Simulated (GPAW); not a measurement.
## Near-edge structure at the Pd L₃ edge of LiPd (P-6m2)

How does the Pd L₃ edge of LiPd (P-6m2) move when the bonds are compressed or stretched?

Main program and level: GPAW 26.7.0; X-ray absorption from dipole matrix elements to empty bands, plane-wave PAW LDA.

Report form: the programs' logs are mostly left out.

## (1) The structure

The structure is hexagonal, space group P-6m2 (No. 187). The conventional cell has a = 2.767 Å, b = 2.767 Å, c = 4.131 Å, α = 90.00°, β = 90.00°, γ = 120.00°. Pd has 6 Li at 2.61 Å and 6 Pd at 2.77 Å nearest. Nearest to Li lie 6 Pd at 2.61 Å and 6 Li at 2.77 Å. Farther neighbours are not listed.

As a file:

```cif
data_structure
_symmetry_space_group_name_H-M 'P-6m2'
_symmetry_Int_Tables_number 187
_cell_length_a 2.7673
_cell_length_b 2.7673
_cell_length_c 4.1306
_cell_angle_alpha 90.000
_cell_angle_beta 90.000
_cell_angle_gamma 120.000
_cell_volume 27.39
loop_
_atom_site_label
_atom_site_type_symbol
_atom_site_symmetry_multiplicity
_atom_site_Wyckoff_symbol
_atom_site_fract_x
_atom_site_fract_y
_atom_site_fract_z
_atom_site_occupancy
Pd1 Pd 1 b 0.00000 0.00000 0.50000 1
Li1 Li 1 e 0.66667 0.33333 0.00000 1
```

## (2) Ground state of the crystal

A plain self-consistent run shows whether there is a gap, which decides the set-up of the core-hole run.

scf.py reads:

```python
import numpy as np
from ase import Atoms
from ase.parallel import parprint, paropen
from gpaw import GPAW, PW, FermiDirac, Mixer, MixerDif, setup_paths
from gpaw.test import gen
setup_paths.insert(0, '.')
gen('Pd', name='nch2p', xcname='LDA', corehole=(2, 1, 0), write_xml=True)
from gpaw.mpi import world
world.barrier()

atoms = Atoms('PdLi',
    cell=[[2.7673, 0, 0],
     [-1.38365, 2.3965521, 0],
     [0, 0, 4.1306]],
    scaled_positions=[[0.33333333, 0.66666667, 0.5],
     [0, 0, 0]],
    pbc=True)
atoms.calc = calc = GPAW(legacy_gpaw=True, mode=PW(500), xc='LDA', setups={0: 'nch2p'},
    kpts={'size': (10, 10, 6), 'gamma': True}, occupations=FermiDirac(0.05),
    charge=0, mixer=Mixer(0.1, 5, 50), maxiter=150,
    convergence={'density': 0.0001}, txt='scf.txt')
energy = atoms.get_potential_energy() + calc.get_reference_energy()
ef = calc.get_fermi_level()
out = dict(energy=energy, fermi=ef, forces=atoms.get_forces().tolist())
parprint(f'all-electron energy {energy:.4f} eV, Fermi level {ef:.4f} eV')
ev = np.array([[calc.get_eigenvalues(k, s) for k in range(len(calc.get_ibz_k_points()))] for s in range(calc.get_number_of_spins())])
out['homo'], out['lumo'], out['counts'] = ev[ev < ef].max(), ev[ev > ef].min(), sorted(set((ev < ef).sum((0, 2)).tolist()))
out['filled'] = (ev[:, 0] < ef).sum(1).tolist()
import json
with paropen('out.json', 'w') as f:
    json.dump(out, f)
```

Command:

```bash
$ OMP_NUM_THREADS=1 mpirun -n 2 gpaw python scf.py
```

Run time: 13 s. Hardware: 2 MPI ranks of Arm Neoverse V1, shared host; peak memory 0.16 GiB.

The mesh shows no gap, so the system is treated as a metal and the core electron is put at the Fermi level (neutral cell).

## (3) Reference energy of the supercell

The photon energy needs a difference of total energies, so the cell and mesh of the coming hole run are first run without a hole.

scf.py, as its differences from that of step 2:

```diff
@@ -10,11 +10,25 @@
 
-atoms = Atoms('PdLi',
-    cell=[[2.7673, 0, 0],
-     [-1.38365, 2.3965521, 0],
-     [0, 0, 4.1306]],
-    scaled_positions=[[0.33333333, 0.66666667, 0.5],
-     [0, 0, 0]],
+atoms = Atoms('Pd8Li8',
+    cell=[[0, -4.7931042, -4.1306],
+     [0, 4.7931042, -4.1306],
+     [5.5346, 0, 4.1306]],
+    scaled_positions=[[0.58333333, 0.91666667, 0],
+     [0.08333333, 0.41666667, 0],
+     [0.83333333, 0.16666667, 0.5],
+     [0.45833333, 0.29166667, 0.25],
+     [0.20833333, 0.04166667, 0.75],
+     [0.33333333, 0.66666667, 0.5],
+     [0.95833333, 0.79166667, 0.25],
+     [0.70833333, 0.54166667, 0.75],
+     [0, 0, 0],
+     [0.5, 0.5, 0],
+     [0.25, 0.25, 0.5],
+     [0.875, 0.375, 0.25],
+     [0.625, 0.125, 0.75],
+     [0.75, 0.75, 0.5],
+     [0.375, 0.875, 0.25],
+     [0.125, 0.625, 0.75]],
     pbc=True)
 atoms.calc = calc = GPAW(legacy_gpaw=True, mode=PW(500), xc='LDA', setups={0: 'nch2p'},
-    kpts={'size': (10, 10, 6), 'gamma': True}, occupations=FermiDirac(0.05),
+    kpts={'size': (3, 3, 3), 'gamma': True}, occupations=FermiDirac(0.1),
     charge=0, mixer=Mixer(0.1, 5, 50), maxiter=150,
```

It took 1.7 min on 2 MPI ranks; peak memory 0.38 GiB; 3.4 min of CPU time.

Reference energy: -1098446.258 eV with the cores included.

## (4) Spectrum with XCH, Pd atom 1

The holes are 6.3 Å apart. In GPAW the data set carries the hole's charge, so charge=0 means a charged cell and charge=-1 a neutral one. The excited electron is kept in the cell, where it fills the lowest empty states and screens the hole. After the field has converged, empty bands are computed with the density fixed and the dipole matrix elements are summed.

The absorber has 6 Li at 2.61 Å and 6 Pd at 2.77 Å (anticuboctahedral, as in hcp, site symmetry -6m2).

xas.py reads:

```python
import numpy as np
from ase import Atoms
from ase.parallel import parprint, paropen
from gpaw import GPAW, PW, FermiDirac, Mixer, MixerDif, setup_paths
from gpaw.test import gen
setup_paths.insert(0, '.')
gen('Pd', name='fch2p', xcname='LDA', corehole=(2, 1, 1), write_xml=True)
from gpaw.mpi import world
world.barrier()

atoms = Atoms('Pd8Li8',
    cell=[[0, -4.7931042, -4.1306],
     [0, 4.7931042, -4.1306],
     [5.5346, 0, 4.1306]],
    scaled_positions=[[0.58333333, 0.91666667, 0],
     [0.08333333, 0.41666667, 0],
     [0.83333333, 0.16666667, 0.5],
     [0.45833333, 0.29166667, 0.25],
     [0.20833333, 0.04166667, 0.75],
     [0.33333333, 0.66666667, 0.5],
     [0.95833333, 0.79166667, 0.25],
     [0.70833333, 0.54166667, 0.75],
     [0, 0, 0],
     [0.5, 0.5, 0],
     [0.25, 0.25, 0.5],
     [0.875, 0.375, 0.25],
     [0.625, 0.125, 0.75],
     [0.75, 0.75, 0.5],
     [0.375, 0.875, 0.25],
     [0.125, 0.625, 0.75]],
    pbc=True)
atoms.calc = calc = GPAW(legacy_gpaw=True, mode=PW(500), xc='LDA', setups={0: 'fch2p'},
    kpts={'size': (3, 3, 3), 'gamma': True}, occupations=FermiDirac(0.1),
    charge=-1, mixer=Mixer(0.1, 5, 50), maxiter=150,
    convergence={'density': 0.0001}, txt='scf.txt')
energy = atoms.get_potential_energy() + calc.get_reference_energy()
ef = calc.get_fermi_level()
out = dict(energy=energy, fermi=ef, forces=atoms.get_forces().tolist())
parprint(f'all-electron energy {energy:.4f} eV, Fermi level {ef:.4f} eV')
ev = np.array([[calc.get_eigenvalues(k, s) for k in range(len(calc.get_ibz_k_points()))] for s in range(calc.get_number_of_spins())])
out['homo'], out['lumo'], out['counts'] = ev[ev < ef].max(), ev[ev > ef].min(), sorted(set((ev < ef).sum((0, 2)).tolist()))
out['filled'] = (ev[:, 0] < ef).sum(1).tolist()

from ase.units import Ha
from gpaw.xas import dipole_matrix_elements
nb = int(calc.get_number_of_electrons() / 2) + 173
top, nb = nb, nb + 8 + nb // 12
nscf = calc.fixed_density(kpts={'size': (3, 3, 3), 'gamma': True}, nbands=nb,
    convergence={'bands': top, 'eigenstates': 1e-5}, maxiter=60, txt='nscf.txt')
cell = atoms.cell.array
ops = [cell.T @ U.T @ np.linalg.inv(cell.T) for U in nscf.wfs.kd.symmetry.op_scc]
E = np.arange(-6, 34, 0.1)
fwhm = np.interp(E, [4, 25], [2.25, 3.5])
Y, X, zero, highest = 0, 0, 1e9, 1e9
for spin in range(nscf.get_number_of_spins()):
    wfs = nscf.wfs
    A = dipole_matrix_elements(wfs.setups[0])
    eps = np.zeros((wfs.kd.nibzkpts, nb))
    d = np.zeros((3, A.shape[1], wfs.kd.nibzkpts, nb), complex)
    for kpt in wfs.kpt_u:
        if kpt.s == spin and 0 in kpt.P_ani:
            eps[kpt.k] = kpt.eps_n * Ha
            d[:, :, kpt.k] = (kpt.weight * wfs.nspins / 2) ** 0.5 * np.inner(A, kpt.P_ani[0])
    world.sum(eps)
    world.sum(d)
    T = np.einsum('amkn,bmkn->abkn', d, d.conj()).real
    T = sum(np.einsum('ai,ijkn,bj->abkn', R, T, R) for R in ops) / len(ops)
    empty = eps > ef
    zero, highest = min(zero, eps[empty].min()), min(highest, eps[:, top - 1].min())
    lines = [(eps, T, empty)] if spin == 0 else lines + [(eps, T, empty)]
for eps, T, empty in lines:
    f = np.einsum('aakn->akn', T).reshape(3, -1)
    x = eps.ravel() - zero
    w = np.interp(x, E, fwhm) / 2.35482
    g = np.exp(-0.5 * ((E[:, None] - x) / w) ** 2) / (w * (2 * np.pi) ** 0.5)
    Y = Y + (f * empty.ravel()) @ g.T
    X = X + (f * ~empty.ravel()) @ g.T
out.update(E=E.round(2).tolist(), xas=Y.tolist(), xes=X.tolist(), zero=zero, valid=highest - zero, nk=len(eps), nb=nb)
for i in range(0, len(E), 10):
    parprint(f'{E[i]:7.2f}', *(f'{v:10.3e}' for v in Y[:, i]))
import json
with paropen('out.json', 'w') as f:
    json.dump(out, f)
```

Command:

```bash
$ OMP_NUM_THREADS=1 mpirun -n 2 gpaw python xas.py
```

Wall time 6.2 min (2 MPI ranks); peak memory 0.61 GiB.

The Pd L₃ spectrum, Pd atom 1, excited-electron core hole (neutral cell) (energy from the lowest empty level; intensity scaled to a mean of 1 over the first 20 eV; polarised curves are means over the symmetry-equivalent atoms):

| E (eV) | isotropic | ε ⊥ c | ε ∥ c |
| --- | --- | --- | --- |
| -2.00 | 0.03 | 0.03 | 0.02 |
| -1.25 | 0.12 | 0.13 | 0.10 |
| -0.50 | 0.36 | 0.38 | 0.31 |
| 0.25 | 0.67 | 0.71 | 0.60 |
| 1.00 | 0.88 | 0.90 | 0.83 |
| 1.75 | 0.91 | 0.90 | 0.94 |
| 2.50 | 0.89 | 0.84 | 0.99 |
| 3.25 | 0.84 | 0.76 | 1.00 |
| 4.00 | 0.71 | 0.63 | 0.88 |
| 4.75 | 0.62 | 0.56 | 0.75 |
| 5.50 | 0.75 | 0.71 | 0.84 |
| 6.25 | 1.00 | 0.95 | 1.11 |
| 7.00 | 1.18 | 1.09 | 1.34 |
| 7.75 | 1.19 | 1.09 | 1.40 |
| 8.50 | 1.12 | 1.03 | 1.31 |
| 9.25 | 1.09 | 1.02 | 1.22 |
| 10.00 | 1.19 | 1.15 | 1.27 |
| 10.75 | 1.37 | 1.34 | 1.43 |
| 11.50 | 1.42 | 1.39 | 1.49 |
| 12.25 | 1.31 | 1.28 | 1.37 |
| 13.00 | 1.15 | 1.14 | 1.17 |
| 13.75 | 1.04 | 1.05 | 1.01 |
| 14.50 | 1.00 | 1.04 | 0.92 |
| 15.25 | 1.01 | 1.07 | 0.87 |
| 16.00 | 1.01 | 1.11 | 0.81 |
| 16.75 | 0.99 | 1.12 | 0.75 |
| 17.50 | 0.96 | 1.08 | 0.71 |
| 18.25 | 0.90 | 0.99 | 0.71 |
| 19.00 | 0.82 | 0.87 | 0.74 |
| 19.75 | 0.78 | 0.78 | 0.80 |
| 20.50 | 0.80 | 0.76 | 0.86 |
| 21.25 | 0.83 | 0.80 | 0.90 |
| 22.00 | 0.85 | 0.83 | 0.89 |
| 22.75 | 0.86 | 0.84 | 0.88 |
| 23.50 | 0.88 | 0.87 | 0.90 |
| 24.25 | 0.95 | 0.94 | 0.97 |
| 25.00 | 1.03 | 1.02 | 1.06 |
| 25.75 | 1.10 | 1.09 | 1.12 |
| 26.50 | 1.14 | 1.13 | 1.15 |
| 27.25 | 1.14 | 1.15 | 1.14 |
| 28.00 | 1.13 | 1.14 | 1.12 |
| 28.75 | 1.11 | 1.12 | 1.10 |
| 29.50 | 1.12 | 1.12 | 1.13 |
| 30.25 | 1.17 | 1.15 | 1.20 |
| 31.00 | 1.23 | 1.20 | 1.30 |
| 31.75 | 1.27 | 1.22 | 1.36 |

Main maxima below 30 eV (height): 1.6 eV (0.92), 7.4 eV (1.20), 11.4 eV (1.43) and 27.0 eV (1.15). At an L edge the dipole rule selects empty d (and weakly s) states on the absorber.

The energy difference (zero at 3214 eV) isn't read as a photon energy: for so heavy an absorber the terms left out (core spin–orbit splitting, the hole's spin, the functional's error) amount to tens of eV or more.

## (5) Supercell without a hole, the energy reference

The cell changes for the next run, so it gets a reference energy of its own.

The cell differs from the one that the last finished run ended in (a 6.327 → 6.198 Å, b 6.327 → 6.198 Å, c 6.906 → 6.765 Å).

scf.py, as its differences from that of step 3:

```diff
@@ -11,5 +11,5 @@
 atoms = Atoms('Pd8Li8',
-    cell=[[0, -4.7931042, -4.1306],
-     [0, 4.7931042, -4.1306],
-     [5.5346, 0, 4.1306]],
+    cell=[[0, -4.69525829, -4.04627838],
+     [0, 4.69525829, -4.04627838],
+     [5.42161728, 0, 4.04627838]],
     scaled_positions=[[0.58333333, 0.91666667, 0],
```

Command:

```bash
$ OMP_NUM_THREADS=1 mpirun -n 2 gpaw python scf.py
```

It took 1.9 min on 2 MPI ranks; peak memory 0.37 GiB; 3.8 min of CPU time.

Reference energy: -1098446.417 eV with the cores included.

## (6) Spectrum with XCH, Pd atom 1

Shorter bonds are expected to push antibonding states and scattering resonances up, and longer ones down; the cell is scaled to test that.

Changed against the first core-hole run: volume scale from 1 to 0.94.

xas.py, as its differences from that of step 4:

```diff
@@ -11,5 +11,5 @@
 atoms = Atoms('Pd8Li8',
-    cell=[[0, -4.7931042, -4.1306],
-     [0, 4.7931042, -4.1306],
-     [5.5346, 0, 4.1306]],
+    cell=[[0, -4.69525829, -4.04627838],
+     [0, 4.69525829, -4.04627838],
+     [5.42161728, 0, 4.04627838]],
     scaled_positions=[[0.58333333, 0.91666667, 0],
@@ -45,3 +45,3 @@
 from gpaw.xas import dipole_matrix_elements
-nb = int(calc.get_number_of_electrons() / 2) + 173
+nb = int(calc.get_number_of_electrons() / 2) + 165
 top, nb = nb, nb + 8 + nb // 12
```

Command:

```bash
$ OMP_NUM_THREADS=1 mpirun -n 2 gpaw python xas.py
```

Elapsed: 5.6 min, on 2 MPI ranks; peak memory 0.58 GiB; 11 min of CPU time.

| E (eV) | first run | this run |
| --- | --- | --- |
| -2.0 | 0.03 | 0.02 |
| -1.0 | 0.18 | 0.18 |
| 0.0 | 0.57 | 0.57 |
| 1.0 | 0.88 | 0.89 |
| 2.0 | 0.91 | 0.91 |
| 3.0 | 0.86 | 0.87 |
| 4.0 | 0.71 | 0.74 |
| 5.0 | 0.64 | 0.59 |
| 6.0 | 0.92 | 0.79 |
| 7.0 | 1.18 | 1.11 |
| 8.0 | 1.18 | 1.20 |
| 9.0 | 1.09 | 1.10 |
| 10.0 | 1.19 | 1.09 |
| 11.0 | 1.41 | 1.32 |
| 12.0 | 1.36 | 1.44 |
| 13.0 | 1.15 | 1.27 |
| 14.0 | 1.02 | 1.07 |
| 15.0 | 1.00 | 1.00 |
| 16.0 | 1.01 | 1.00 |
| 17.0 | 0.98 | 1.00 |
| 18.0 | 0.92 | 0.95 |
| 19.0 | 0.82 | 0.87 |
| 20.0 | 0.78 | 0.78 |
| 21.0 | 0.82 | 0.77 |
| 22.0 | 0.85 | 0.82 |
| 23.0 | 0.86 | 0.85 |
| 24.0 | 0.92 | 0.85 |
| 25.0 | 1.03 | 0.90 |
| 26.0 | 1.12 | 0.99 |
| 27.0 | 1.15 | 1.06 |
| 28.0 | 1.13 | 1.08 |
| 29.0 | 1.11 | 1.07 |
| 30.0 | 1.15 | 1.04 |
| 31.0 | 1.23 | 1.07 |
| 32.0 | 1.27 | 1.16 |

Against the first run the r.m.s. difference is 6 %. The highest intensity below 24 eV goes from 11.4 eV (1.43) to 11.8 eV (1.44).

The photon energy of the zero moves by +0.19 eV.

## (7) Reference energy of the supercell

The cell differs from the one that the last finished run ended in (a 6.198 → 6.263 Å, b 6.198 → 6.263 Å, c 6.765 → 6.836 Å).

scf.py, as its differences from that of step 5:

```diff
@@ -11,5 +11,5 @@
 atoms = Atoms('Pd8Li8',
-    cell=[[0, -4.69525829, -4.04627838],
-     [0, 4.69525829, -4.04627838],
-     [5.42161728, 0, 4.04627838]],
+    cell=[[0, -4.7446857, -4.08887391],
+     [0, 4.7446857, -4.08887391],
+     [5.47869113, 0, 4.08887391]],
     scaled_positions=[[0.58333333, 0.91666667, 0],
```

Command:

```bash
$ OMP_NUM_THREADS=1 mpirun -n 2 gpaw python scf.py
```

The job ended after 1.7 min (2 MPI ranks; peak memory 0.38 GiB).

Reference energy: -1098446.398 eV with the cores included.

## (8) Spectrum with XCH, Pd atom 1

Changed against the first core-hole run: volume scale from 1 to 0.97.

xas.py, as its differences from that of step 6:

```diff
@@ -11,5 +11,5 @@
 atoms = Atoms('Pd8Li8',
-    cell=[[0, -4.69525829, -4.04627838],
-     [0, 4.69525829, -4.04627838],
-     [5.42161728, 0, 4.04627838]],
+    cell=[[0, -4.7446857, -4.08887391],
+     [0, 4.7446857, -4.08887391],
+     [5.47869113, 0, 4.08887391]],
     scaled_positions=[[0.58333333, 0.91666667, 0],
@@ -45,3 +45,3 @@
 from gpaw.xas import dipole_matrix_elements
-nb = int(calc.get_number_of_electrons() / 2) + 165
+nb = int(calc.get_number_of_electrons() / 2) + 169
 top, nb = nb, nb + 8 + nb // 12
```

Command:

```bash
$ OMP_NUM_THREADS=1 mpirun -n 2 gpaw python xas.py
```

Run time: 6 min. Hardware: 2 MPI ranks; peak memory 0.59 GiB; 12 min of CPU time.

| E (eV) | first run | this run |
| --- | --- | --- |
| -2.0 | 0.03 | 0.02 |
| -1.0 | 0.18 | 0.18 |
| 0.0 | 0.57 | 0.57 |
| 1.0 | 0.88 | 0.88 |
| 2.0 | 0.91 | 0.91 |
| 3.0 | 0.86 | 0.87 |
| 4.0 | 0.71 | 0.73 |
| 5.0 | 0.64 | 0.61 |
| 6.0 | 0.92 | 0.86 |
| 7.0 | 1.18 | 1.15 |
| 8.0 | 1.18 | 1.19 |
| 9.0 | 1.09 | 1.09 |
| 10.0 | 1.19 | 1.14 |
| 11.0 | 1.41 | 1.38 |
| 12.0 | 1.36 | 1.41 |
| 13.0 | 1.15 | 1.21 |
| 14.0 | 1.02 | 1.04 |
| 15.0 | 1.00 | 1.00 |
| 16.0 | 1.01 | 1.01 |
| 17.0 | 0.98 | 0.99 |
| 18.0 | 0.92 | 0.94 |
| 19.0 | 0.82 | 0.84 |
| 20.0 | 0.78 | 0.77 |
| 21.0 | 0.82 | 0.79 |
| 22.0 | 0.85 | 0.84 |
| 23.0 | 0.86 | 0.85 |
| 24.0 | 0.92 | 0.87 |
| 25.0 | 1.03 | 0.96 |
| 26.0 | 1.12 | 1.06 |
| 27.0 | 1.15 | 1.11 |
| 28.0 | 1.13 | 1.11 |
| 29.0 | 1.11 | 1.09 |
| 30.0 | 1.15 | 1.09 |
| 31.0 | 1.23 | 1.15 |
| 32.0 | 1.27 | 1.23 |

Against the first run the r.m.s. difference is 3 %. The highest intensity below 24 eV goes from 11.4 eV (1.43) to 11.6 eV (1.44).

The photon energy of the zero moves by +0.09 eV.

## (9) Reference energy of the supercell

The cell differs from the one that the last finished run ended in (a 6.263 → 6.512 Å, b 6.263 → 6.512 Å, c 6.836 → 7.107 Å).

scf.py, as its differences from that of step 7:

```diff
@@ -11,5 +11,5 @@
 atoms = Atoms('Pd8Li8',
-    cell=[[0, -4.7446857, -4.08887391],
-     [0, 4.7446857, -4.08887391],
-     [5.47869113, 0, 4.08887391]],
+    cell=[[0, -4.93278708, -4.25097587],
+     [0, 4.93278708, -4.25097587],
+     [5.6958919, 0, 4.25097587]],
     scaled_positions=[[0.58333333, 0.91666667, 0],
```

Command:

```bash
$ OMP_NUM_THREADS=1 mpirun -n 2 gpaw python scf.py
```

Run time: 2.1 min. Hardware: 2 MPI ranks; peak memory 0.4 GiB; 4.2 min of CPU time.

Reference energy: -1098445.298 eV with the cores included.

[end of part 1 of 2]

[Logs are printed without paths, hosts, clocks, repeated set-up lines and the standing remarks that a program may print on its own settings, such as how far it seeks lower states.]

[Hosts, paths, dates, database ids (printed as entryN), source tags and the programs' standing remarks are cut or masked in the printed files.]

[Lists of maxima count a maximum above −3 eV only where it reaches 4 % of the highest in the window and stands out from its surroundings by 2 % of it (1.5 % where it reaches 55 %); shoulders and weaker maxima are passed over, and of the rest the first, up to two pre-edge ones and the few strongest are named.]
